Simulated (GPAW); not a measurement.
# A GW run on ZnSe (Stilleite) in GPAW, with inputs changed

What do changed inputs do to GW on ZnSe (Stilleite)?

Main program and level: GPAW 26.7.0; LDA and many-body steps on it, plane waves.

## (1) Starting point

The structure is cubic, space group F-43m (No. 216). The conventional cell has a = 5.668 Å, b = 5.668 Å, c = 5.668 Å, α = 90.00°, β = 90.00°, γ = 90.00°. Zn has 4 Se at 2.45 Å nearest. Se has 4 Zn at 2.45 Å nearest. Farther neighbours and most contacts between anions are not listed.

Coordinates:

```cif
data_structure
_symmetry_space_group_name_H-M 'P 1'
_symmetry_Int_Tables_number 1
_cell_length_a 4.0076
_cell_length_b 4.0076
_cell_length_c 4.0076
_cell_angle_alpha 60.000
_cell_angle_beta 60.000
_cell_angle_gamma 60.000
_cell_volume 45.51
loop_
_atom_site_label
_atom_site_type_symbol
_atom_site_fract_x
_atom_site_fract_y
_atom_site_fract_z
_atom_site_occupancy
Zn1 Zn 0.00000 0.00000 0.00000 1
Se2 Se 0.25000 0.25000 0.25000 1
```

The cell and positions come from the Crystallography Open Database and are kept as given unless a step says otherwise.

## (2) Base

This step: GPAW 26.7.0; G0W0 on LDA, plane waves, PAW.

Now the one-shot GW correction: screening in the RPA, then the self-energy of the levels asked for.

File run.py:

```python
import json
import numpy as np
from gpaw.mpi import world
from gpaw.response.g0w0 import G0W0

gw = G0W0('full.gpw',
    filename='gw',
    kpts=[0],
    bands=(7, 11),
    ecut=90,
    nbands=88,
    integrate_gamma='WS',
    ppa=True)
gw.calculate()
res = {mode: {k: v for k, v in r.items() if k != 'sigma_eskwn'}
       for mode, r in gw.all_results.items()}

if world.rank == 0:
    with open('result.json', 'w') as f:
        json.dump(res, f, default=lambda x: x.tolist())
```

Command:

```sh
> mpirun -n 4 gpaw python run.py
```

Numbers of over 12 decimals in the logs are rounded to 6 here.

Output:

```text
Using integrator: PointIntegrator
FrequencyGridDescriptor(from 0.000+0.000j to 0.000+27.211j eV, 2 points)
Nonperiodic BCs:  [False False False]
Using integrator: PointIntegrator
FrequencyGridDescriptor(from 0.000+0.000j to 0.000+27.211j eV, 2 points)
Nonperiodic BCs:  [False False False]
  ___  _ _ _
 |   || | | |
 | | || | | |
 |__ ||_____|
 |___|

BZ k-points: Symmetries present (total): 24

  [... matrices ...]
216 k-points: 6 x 6 x 6 Monkhorst-Pack grid + [1/12,1/12,1/12]
16 k-points in the irreducible part of the Brillouin zone
       k-points in crystal coordinates                weights
   0:     0.00000000    0.00000000    0.00000000          1/216
   1:     0.16666667    0.16666667    0.00000000          6/216
   2:     0.16666667    0.16666667    0.16666667          8/216
   3:     0.33333333    0.16666667    0.16666667         12/216
   4:     0.33333333    0.33333333   -0.33333333         12/216
   5:     0.33333333    0.33333333    0.00000000          6/216
   6:     0.33333333    0.33333333    0.16666667         24/216
   7:     0.33333333    0.33333333    0.33333333          8/216
   8:     0.50000000    0.33333333   -0.33333333         24/216
   9:     0.50000000    0.33333333   -0.16666667         12/216
          ...
  15:     0.50000000    0.50000000    0.50000000          4/216

Distributing spins, k-points and bands (1 x 1 x 4) over 4 processes
Number of blocks: 1

Quasi particle states:
k-points (IBZ indices): [0]
Band range: (7, 11)
  [... matrices ...]
Computational parameters:
Plane wave cut-off: 90 eV
Number of bands: 88
Coulomb cutoff: None
Broadening: 0.1 eV

fxc modes: GW
Kernel: RPA
Using Godby-Needs plasmon-pole approximation:
  Fitting energy: i*E0, E0 = 1.000 Hartree
Summing all q:

Calculating screened Coulomb potential
No Coulomb truncation
FrequencyGridDescriptor(from 0.000+0.000j to 0.000+27.211j eV, 2 points)
Removing empty qpoint cache files...

Calculating chi0 body with:
    Ground state adapter containing:
    Number of spins: 1
    Number of kpoints: 216
    Number of irreducible kpoints: 16
    Number of completely occupied states: 9
    Number of partially occupied states: 9
    Occupied states memory: 1.8984375 M / cpu

    Linear response parametrization:
    q_c: [1.3877787807814457e-17, 1.3877787807814457e-17, 1.3877787807814457e-17]
    Number of frequency points: 2
    Planewave cutoff: 90.0
    Number of bands: 88
    Number of planewaves: 89
    Broadening (eta): 1e-06
    comm.size: 4
    kncomm.size: 4
    blockcomm.size: 1

    Memory estimate of potentially large arrays:
        chi0_wGG: 0.241730 M / cpu
Integrating chi0 body.

Symmetries of q_c:
    Direct symmetries (Uq -> q): 24
    Indirect symmetries (TUq -> q): 24
In total 48 allowed symmetries.

  [... matrices ...]
16 groups of equivalent kpoints. 92.592593% reduction.

Integral kind: response function
Integrating chi0 head and wings.

Symmetries of q_c:
    Direct symmetries (Uq -> q): 24
    Indirect symmetries (TUq -> q): 24
In total 48 allowed symmetries.

  [... matrices ...]
16 groups of equivalent kpoints. 92.592593% reduction.

Integral kind: response function wings

Calculating chi0 body with:
    Ground state adapter containing:
    Number of spins: 1
    Number of kpoints: 216
    Number of irreducible kpoints: 16
    Number of completely occupied states: 9
    Number of partially occupied states: 9
[... the further q-points ...]

Results:
f:      Occupation numbers
eps:     KS-eigenvalues [eV]
vxc:     KS vxc [eV]
exx:     Exact exchange [eV]
sigma:   Self-energies [eV]
dsigma:  Self-energy derivatives
Z:       Renormalization factors
qp:      QP-energies [eV]

k-point 0 (0): (0.000, 0.000, 0.000)                GW
band       f     eps     vxc     exx   sigma  dsigma       Z      qp
                                                                   GW
   7   1.000   3.551 -19.194 -21.732   2.079  -0.269   0.788   3.189
   8   1.000   3.551 -19.194 -21.732   2.079  -0.269   0.788   3.189
   9   0.000   4.595 -14.402 -10.052  -3.182  -0.234   0.810   5.543
  10   0.000   9.268 -12.094  -7.033  -4.173  -0.245   0.803   9.981
```

Wall time 3 min (4 MPI ranks of Intel Xeon Platinum 8259CL at 2.50GHz (Skylake/Cascade Lake), shared host); peak memory 1.8 GiB.

Numbers from this step:

- G0W0 gap on the points computed: 2.353 eV
- least direct G0W0 gap on the computed points: 2.353 eV
- Z at the valence top: 0.7881
- Z at the conduction bottom: 0.8102
- starting gap on the mesh: 1.045 eV
- k of the valence top: 0, 0, 0
- k of the conduction bottom: 0, 0, 0

The gap on the mesh goes from 1.04 eV to 2.35 eV, a correction of +1.31 eV.

## (3) Point outside the list

Changes to run.py since step 2:

```diff
@@ -7,6 +7,6 @@
     filename='gw',
-    kpts=[0],
+    kpts=[21],
     bands=(7, 11),
-    ecut=90,
-    nbands=88,
+    ecut=120,
+    nbands=135,
     integrate_gamma='WS',
```

Command:

```sh
> mpirun -n 4 gpaw python run.py
```

Output:

```text
Using integrator: PointIntegrator
FrequencyGridDescriptor(from 0.000+0.000j to 0.000+27.211j eV, 2 points)
Nonperiodic BCs:  [False False False]
Using integrator: PointIntegrator
FrequencyGridDescriptor(from 0.000+0.000j to 0.000+27.211j eV, 2 points)
Nonperiodic BCs:  [False False False]
  ___  _ _ _
 |   || | | |
 | | || | | |
 |__ ||_____|
 |___|

--- the script ended with ---
IndexError: index 21 is out of bounds for axis 0 with size 16
```

Elapsed: 14 s, on 4 MPI ranks; peak memory 0.59 GiB.

The run stopped with an error after 14 s.

The program's words: IndexError: index 21 is out of bounds for axis 0 with size 16

The fault put into this input: point outside the list.

## (4) The runs together

Times are wall times on 4 MPI ranks of Intel Xeon Platinum 8259CL at 2.50GHz (Skylake/Cascade Lake), shared host, good to a factor of about two.

```tsv
run	mesh	bands	screening cutoff (eV)	DFT gap (eV)	gap on the mesh (eV)	direct (eV)	time
base	6×6×6	88	90	1.045	2.353	2.353	3 min
```

## (5) Results

| Quantity | Value |
| --- | --- |
| base | 2.353 eV |
| known limits | not at the basis limit; no spin-orbit coupling |

In words: Bands and cutoff are finite, so the gap is not at the basis limit. The miss can reach some tenths of an eV and take either sign; the mesh is an error of its own. These stock PAW sets were not made for GW; the filled d or f shell of Se lies in the frozen core, which bears on start and correction. In the G0W0 run levels were corrected at 1 k point alone, so a gap called «on the mesh» is the least over those, and an edge elsewhere would be missed. The many-body steps are scalar-relativistic: spin-orbit coupling is not in them.

[Paths, hosts, dates, memory and timing lines, banners, echoed tables and standing remarks are left out of the program output.]

[Logs are printed without paths, hosts, clocks, repeated set-up lines and the standing remarks that a program may print on its own settings, such as how far it seeks lower states.]

[Runs of the session that timed out or met a known fault of the program may be left out.]

[Hosts, paths, dates, database ids (printed as entryN), source tags and the programs' standing remarks are cut or masked in the printed files.]
